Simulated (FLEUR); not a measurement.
## PrS: which magnetic order is lowest

Does PrS prefer parallel or opposed moments?

Main program and level: FLEUR MaX-R8.1; PBE with U = 6 eV on Pr f; all-electron FLAPW, Dirac cores, scalar-relativistic bands.

## 1. The structure

Symmetry: Fm-3m, No. 225, cubic system. Conventional cell: a = 5.733 Å, b = 5.733 Å, c = 5.733 Å, α = 90.00°, β = 90.00°, γ = 90.00°. Nearest to Pr lie 6 S at 2.87 Å. S has 6 Pr at 2.87 Å nearest. Farther neighbours and most contacts between anions are not listed.

## 2. Run 1 (ferro +)

The parallel start comes first: it shows whether parallel moments hold. The U counters the self-interaction that shrinks the moments of a localised shell.

The file n_mmp_mat seeds the f occupations with whole cubic orbitals by Hund's first rule, so that the U acts from the first pass. inpgen writes inp.xml from crystal.txt; cutoffs, mixing, functional, smearing and local orbitals are then set in the file. The k list default-1 (kpts.xml, not shown) is a Γ-centred 6×6×6 mesh; where the ranks do not divide the number of points, some are split in two of half the weight.

File inp.xml:

```
<?xml version="1.0" encoding="UTF-8" standalone="no"?>
<fleurInput fleurInputVersion="0.39">
   <comment>
      PrS
   </comment>
   <calculationSetup>
      <cutoffs Kmax="3.61" Gmax="10.8" GmaxXC="10.8" numbands="0"/>
      <scfLoop itmax="130" minDistance="0.0001" maxIterBroyd="15" imix="Anderson" alpha="0.05" precondParam="0.0" spinf="2.0" sdNocoIR="T"/>
      <coreElectrons ctail="T" frcor="F" kcrel="0" coretail_lmax="0"/>
      <xcFunctional name="pbe" relativisticCorrections="F"/>
      <magnetism jspins="2"/>
      <soc l_soc="F" theta="0.0" phi="0.0" spav="F"/>
      <expertModes spex="0" secvar="F"/>
      <geometryOptimization l_f="F" forcealpha="1.0" forcemix="BFGS" epsdisp="0.00001" epsforce="0.00001"/>
      <ldaU l_linMix="F" mixParam="0.05" spinf="1.0"/>
   </calculationSetup>
   <cell>
      <bzIntegration valenceElectrons="19.0" mode="hist" fermiSmearingEnergy="0.00293995">
         <kPointListSelection listName="default-1"/>
         <xi:include xmlns:xi="http://www.w3.org/2001/XInclude" href="kpts.xml"> </xi:include>
      </bzIntegration>
      <xi:include xmlns:xi="http://www.w3.org/2001/XInclude" href="sym.xml"> </xi:include>
      <bulkLattice scale="1.0">
         <bravaisMatrix>
            <row-1>    0.0000000000000000     5.4170889087783598     5.4170889087783598</row-1>
            <row-2>    5.4170889087783598     0.0000000000000000     5.4170889087783598</row-2>
            <row-3>    5.4170889087783598     5.4170889087783598     0.0000000000000000</row-3>
         </bravaisMatrix>
      </bulkLattice>
   </cell>
   <atomSpecies>
      <species name="Praseodymi2.000" element="Pr" atomicNumber="59">
         <mtSphere radius="2.8" gridPoints="925" logIncrement="0.014"/>
         <atomicCutoffs lmax="10" lnonsphr="8"/>
         <electronConfig flipSpins="F">
            <coreConfig>(1s1/2) (2s1/2) (2p1/2) (2p3/2) (3s1/2) (3p1/2) (3p3/2) (4s1/2) (3d3/2) (3d5/2) (4p1/2) (4p3/2) (4d3/2) (4d5/2)</coreConfig>
            <valenceConfig>(5s1/2) (5p1/2) (5p3/2) (6s1/2) (4f5/2) (4f7/2)</valenceConfig>
            <stateOccupation state="(4f5/2)" spinUp="0.7857142857143" spinDown="0.5"/>
            <stateOccupation state="(4f7/2)" spinUp="1.7142857142857" spinDown="0.0"/>
         </electronConfig>
         <energyParameters s="6" p="6" d="5" f="4"/>
         <ldaU l="3" U="6.0" J="0.0" l_amf="F"/>
         <lo type="SCLO" l="0" n="5" eDeriv="0"/>
         <lo type="SCLO" l="1" n="5" eDeriv="0"/>
      </species>
      <species name="Sulfur (S)" element="S" atomicNumber="16">
         <mtSphere radius="2.08" gridPoints="687" logIncrement="0.017"/>
         <atomicCutoffs lmax="8" lnonsphr="6"/>
         <electronConfig flipSpins="F">
            <coreConfig>(1s1/2) (2s1/2) (2p1/2) (2p3/2)</coreConfig>
            <valenceConfig>(3s1/2) (3p1/2) (3p3/2)</valenceConfig>
            <stateOccupation state="(3p1/2)" spinUp="0.666667" spinDown="0.666667"/>
            <stateOccupation state="(3p3/2)" spinUp="1.333333" spinDown="1.333333"/>
         </electronConfig>
         <energyParameters s="3" p="3" d="3" f="4"/>
      </species>
   </atomSpecies>
   <atomGroups>
      <atomGroup species="Praseodymi2.000">
         <relPos label="                   1">.0000000000 .0000000000 .0000000000</relPos>
         <force calculate="T" relaxXYZ="TTT"/>
      </atomGroup>
      <atomGroup species="Sulfur (S)">
         <relPos label="                   2">1.000/2.000 1.000/2.000 1.000/2.000</relPos>
         <force calculate="T" relaxXYZ="TTT"/>
      </atomGroup>
   </atomGroups>
   <output dos="F" band="F" slice="F">
      <bandDOS minEnergy="-.5*Htr" maxEnergy="0.5*Htr" sigma="0.015" storeEVData="T"/>
      <plotting iplot="0" polar="F">
         <plot TwoD="T" vec1="  1.0  0.0  0.0" vec2="  0.0  1.0  0.0" vec3="  0.0  0.0  1.0" zero="  0.0  0.0  0.0" file="plot"/>
      </plotting>
      <moessbauerParams electricFieldGradient="F" isomerShift="F" coreHyperfine="F" valenceHyperfine="F"/>
   </output>
</fleurInput>
```

File crystal.txt:

```
PrS
&input film=F cartesian=F /
0.00000000000  2.86660000000  2.86660000000
2.86660000000  0.00000000000  2.86660000000
2.86660000000  2.86660000000  0.00000000000
1.8897261246
1.0 1.0 1.0

2
59 0.00000000000  0.00000000000  0.00000000000 : 2.000
16 0.50000000000  0.50000000000  0.50000000000

&kpt div1=6 div2=6 div3=6 gamma=T /
```

The run is started by

```
> OMP_NUM_THREADS=1 inpgen -f crystal.txt > inpgen.log  # inp.xml is then edited as shown
> OMP_NUM_THREADS=1 mpirun -n 4 fleur_MPI > fleur.log
```

The log of the run:

```text
Welcome to FLEUR        (www.flapw.de)
      MaX-Release 8.1          (www.max-centre.eu)

 ========== k-point set info ==========
 Selected k-point list: default-1
 k-point list type: mesh
 6 x 6 x 6
 Number of k points: 16

 ------------Calculation Setup---------------------------
 Number of MPI-tasks      :            4
 Number of PE/node        :            4
 Number of OMP-threads    :            1
 k-points in parallel     :            4
 pe's per k-point         :            1
 No of k-point loops      :            4
 Eigenvalue solver        :       lapack
 Number of basis functions:          274
 Approximate size of matrices (H+S) per k-point:         0.001 GB
 --------------------------------------------------------
 Iteration:     1   Distance:      26.80535840 me/bohr^3
 Iteration:     2   Distance:      22.19338496 me/bohr^3
 Iteration:     3   Distance:      18.18373630 me/bohr^3
 Iteration:     4   Distance:      55.02227330 me/bohr^3
 Iteration:     5   Distance:      66.00000501 me/bohr^3
 Invalid elements in DFT+U matrix after mixing:
 Reset of history
 Iteration:     6   Distance:      69.38803536 me/bohr^3
 Iteration:     7   Distance:      17.79468675 me/bohr^3
 Iteration:     8   Distance:      12.36473000 me/bohr^3
 Iteration:     9   Distance:       6.06147108 me/bohr^3
 Iteration:    10   Distance:      10.18099569 me/bohr^3
 Iteration:    11   Distance:       5.19707111 me/bohr^3
 Iteration:    12   Distance:       3.33244962 me/bohr^3
 Iteration:    13   Distance:       1.44924893 me/bohr^3
 Iteration:    14   Distance:       1.41934068 me/bohr^3
 Iteration:    15   Distance:       0.15662873 me/bohr^3
 Iteration:    16   Distance:       0.15185798 me/bohr^3
 Iteration:    17   Distance:       0.13702162 me/bohr^3
 Iteration:    18   Distance:       0.03888761 me/bohr^3
 Iteration:    19   Distance:       0.01525881 me/bohr^3
 Iteration:    20   Distance:       0.01505050 me/bohr^3
 Iteration:    21   Distance:       0.00624269 me/bohr^3
 Iteration:    22   Distance:       0.00407393 me/bohr^3
 Iteration:    23   Distance:       0.00127012 me/bohr^3
 Iteration:    24   Distance:       0.00084184 me/bohr^3
 Iteration:    25   Distance:       0.00020795 me/bohr^3
 Iteration:    26   Distance:       0.00019220 me/bohr^3
 Iteration:    27   Distance:       0.00003823 me/bohr^3

 ********************************************************************
 Run finished successfully
 Stop message:
   all done
 ********************************************************************

--- out.xml (last complete iteration) ---
<iteration numberForCurrentRun="   27" overallNumber="   27">
         [... left out ...]
         <bandgap value="0.0000000000" units="eV"/>
         <sumValenceSingleParticleEnergies value="-1.5939823374" units="Htr"/>
         <FermiEnergy value="0.3832201042" units="Htr"/>
         <valenceDensity>
            <mtCharges spin="1">
               <mtCharge atomType="1" total="6.4927383" s="1.0336477" p="2.9001401" d="0.4384700" f="2.1154241"/>
               <mtCharge atomType="2" total="2.1014677" s="0.7139428" p="1.3555071" d="0.0303949" f="0.0013578"/>
            </mtCharges>
            <mtCharges spin="2">
               <mtCharge atomType="1" total="4.3442601" s="1.0308868" p="2.8898625" d="0.3688155" f="0.0494257"/>
               <mtCharge atomType="2" total="2.1362769" s="0.7173114" p="1.3954192" d="0.0222714" f="0.0010604"/>
            </mtCharges>
            <spinDependentCharge spin="1" total="10.6217405" interstitial="2.0275345" mtSpheres="8.5942060"/>
            <spinDependentCharge spin="2" total="8.3782595" interstitial="1.8977224" mtSpheres="6.4805371"/>
            <totalCharge value="19.0000000000"/>
         </valenceDensity>
         [... left out ...]
         <allElectronCharges>
            <spinDependentCharge spin="1" total="38.6217405" interstitial="2.0276551" mtSpheres="36.5940854"/>
            <spinDependentCharge spin="2" total="36.3782595" interstitial="1.8978454" mtSpheres="34.4804141"/>
            <totalCharge value="74.9999999833"/>
         </allElectronCharges>
         <magneticMomentsInMTSpheres units="muBohr">
            <globalMagMoment atomType="1" vec="0.00000   0.00000   2.14848"/>
            <localMagMoment atomType="1" vec="0.00000   0.00000   2.14848"/>
            <globalMagMoment atomType="2" vec="0.00000   0.00000  -0.03481"/>
            <localMagMoment atomType="2" vec="0.00000   0.00000  -0.03481"/>
         </magneticMomentsInMTSpheres>
         <moessbauerParams unitsHFF="kG" unitsIS="e/bohr^3" unitsEFG="Htr/bohr^2">
         </moessbauerParams>
         <totalEnergy value="    -9642.0279723109" units="Htr">
            <sumOfEigenvalues value="    -5920.8451304755">
               <coreElectrons value="-5919.2511481381"/>
               <valenceElectrons value="-1.5939823374"/>
            </sumOfEigenvalues>
            <densityCoulombPotentialIntegral value="-15947.6571431947"/>
            <densityEffectivePotentialIntegral value="-16263.9730718123"/>
            <chargeDenXCDenIntegral value="-242.4120190213"/>
            <FockExchangeEnergyValence value="0.0000000000"/>
            <FockExchangeEnergyCore value="0.0000000000"/>
            <atomTypeDependentContributions atomType="1">
               <electronNucleiInteractionDifferentMTs value="11257.4738288497"/>
               <MadelungTerm value="-31.1720167723"/>
            </atomTypeDependentContributions>
            <atomTypeDependentContributions atomType="2">
               <electronNucleiInteractionDifferentMTs value="471.4594664821"/>
               <MadelungTerm value="-8.9599373275"/>
            </atomTypeDependentContributions>
            <dftUCorrection value="-0.1499264027"/>
            <tkbTimesEntropy value="0.0040220840"/>
            <freeEnergy value="-9642.0319943948"/>
            <extrapolationTo0K value="-9642.0299833529"/>
         </totalEnergy>
         <ldaUDensityMatrix>
            <densityMatrixFor spin="1" atomType="1" uIndex="1" l="3" U="6.00000000" J="0.00000000">
               (+0.14547,+0.00000) (+0.00000,+0.00000) (+0.00000,+0.00000) (+0.00000,+0.00000) (-0.16869,+0.00000) (+0.00000,+0.00000) (+0.00000,+0.00000)
               (+0.00000,+0.00000) (+0.67227,+0.00000) (+0.00000,+0.00000) (+0.00000,+0.00000) (+0.00000,+0.00000) (-0.30902,+0.00000) (+0.00000,+0.00000)
               (+0.00000,+0.00000) (+0.00000,+0.00000) (+0.23258,+0.00000) (+0.00000,+0.00000) (+0.00000,+0.00000) (+0.00000,+0.00000) (-0.16869,+0.00000)
               (+0.00000,+0.00000) (+0.00000,+0.00000) (+0.00000,+0.00000) (+0.01480,+0.00000) (+0.00000,+0.00000) (+0.00000,+0.00000) (+0.00000,+0.00000)
               (-0.16869,+0.00000) (+0.00000,+0.00000) (+0.00000,+0.00000) (+0.00000,+0.00000) (+0.23258,+0.00000) (+0.00000,+0.00000) (+0.00000,+0.00000)
               (+0.00000,+0.00000) (-0.30902,+0.00000) (+0.00000,+0.00000) (+0.00000,+0.00000) (+0.00000,+0.00000) (+0.67227,+0.00000) (+0.00000,+0.00000)
               (+0.00000,+0.00000) (+0.00000,+0.00000) (-0.16869,+0.00000) (+0.00000,+0.00000) (+0.00000,+0.00000) (+0.00000,+0.00000) (+0.14547,+0.00000)
            </densityMatrixFor>
            <densityMatrixFor spin="2" atomType="1" uIndex="1" l="3" U="6.00000000" J="0.00000000">
               (+0.00891,+0.00000) (+0.00000,+0.00000) (+0.00000,+0.00000) (+0.00000,+0.00000) (+0.00388,+0.00000) (+0.00000,+0.00000) (+0.00000,+0.00000)
               (+0.00000,+0.00000) (+0.00294,+0.00000) (+0.00000,+0.00000) (+0.00000,+0.00000) (+0.00000,+0.00000) (+0.00095,+0.00000) (+0.00000,+0.00000)
               (+0.00000,+0.00000) (+0.00000,+0.00000) (+0.00690,+0.00000) (+0.00000,+0.00000) (+0.00000,+0.00000) (+0.00000,+0.00000) (+0.00388,+0.00000)
               (+0.00000,+0.00000) (+0.00000,+0.00000) (+0.00000,+0.00000) (+0.01192,+0.00000) (+0.00000,+0.00000) (+0.00000,+0.00000) (+0.00000,+0.00000)
               (+0.00388,+0.00000) (+0.00000,+0.00000) (+0.00000,+0.00000) (+0.00000,+0.00000) (+0.00690,+0.00000) (+0.00000,+0.00000) (+0.00000,+0.00000)
               (+0.00000,+0.00000) (+0.00095,+0.00000) (+0.00000,+0.00000) (+0.00000,+0.00000) (+0.00000,+0.00000) (+0.00294,+0.00000) (+0.00000,+0.00000)
               (+0.00000,+0.00000) (+0.00000,+0.00000) (+0.00388,+0.00000) (+0.00000,+0.00000) (+0.00000,+0.00000) (+0.00000,+0.00000) (+0.00891,+0.00000)
            </densityMatrixFor>
         </ldaUDensityMatrix>
         <ldaUDensityMatrixConvergence>
            <distance spin="1" distance="0.000003"/>
            <distance spin="2" distance="0.000000"/>
         </ldaUDensityMatrixConvergence>
         <densityConvergence units="me/bohr^3">
            <chargeDensity spin="1" distance="0.0000206933"/>
            <chargeDensity spin="2" distance="0.0000291669"/>
            <overallChargeDensity distance="0.0000382298"/>
            <spinDensity distance="0.0000331108"/>
         </densityConvergence>
      </iteration>
```

It took 25 s on 4 MPI ranks of Intel Xeon Platinum 8259CL at 2.50GHz (Skylake/Cascade Lake), shared host; peak memory 0.26 GiB.

Read from the output:

- free energy: -262373.0568 eV
- program's band gap on this mesh (in a metal only a level spacing): 0 eV
- magnetization: 2.244 μB
- final state: ferromagnetic
- largest moment: 2.148 μB

After 27 cycles the largest moment stands at 2.15 μB.

[end of part 1 of 2]

[Logs and program files are shortened in this print: banners, set-up blocks, solver, clock and traceback lines can be left out without a mark of their own.]

[Logs are printed without paths, hosts, clocks, repeated set-up lines and the standing remarks that a program may print on its own settings, such as how far it seeks lower states.]

[Hosts, paths, dates, database ids (printed as entryN), source tags and the programs' standing remarks are cut or masked in the printed files.]

[Where a cell is said to come from a database of computed structures, the database is the Materials Project.]
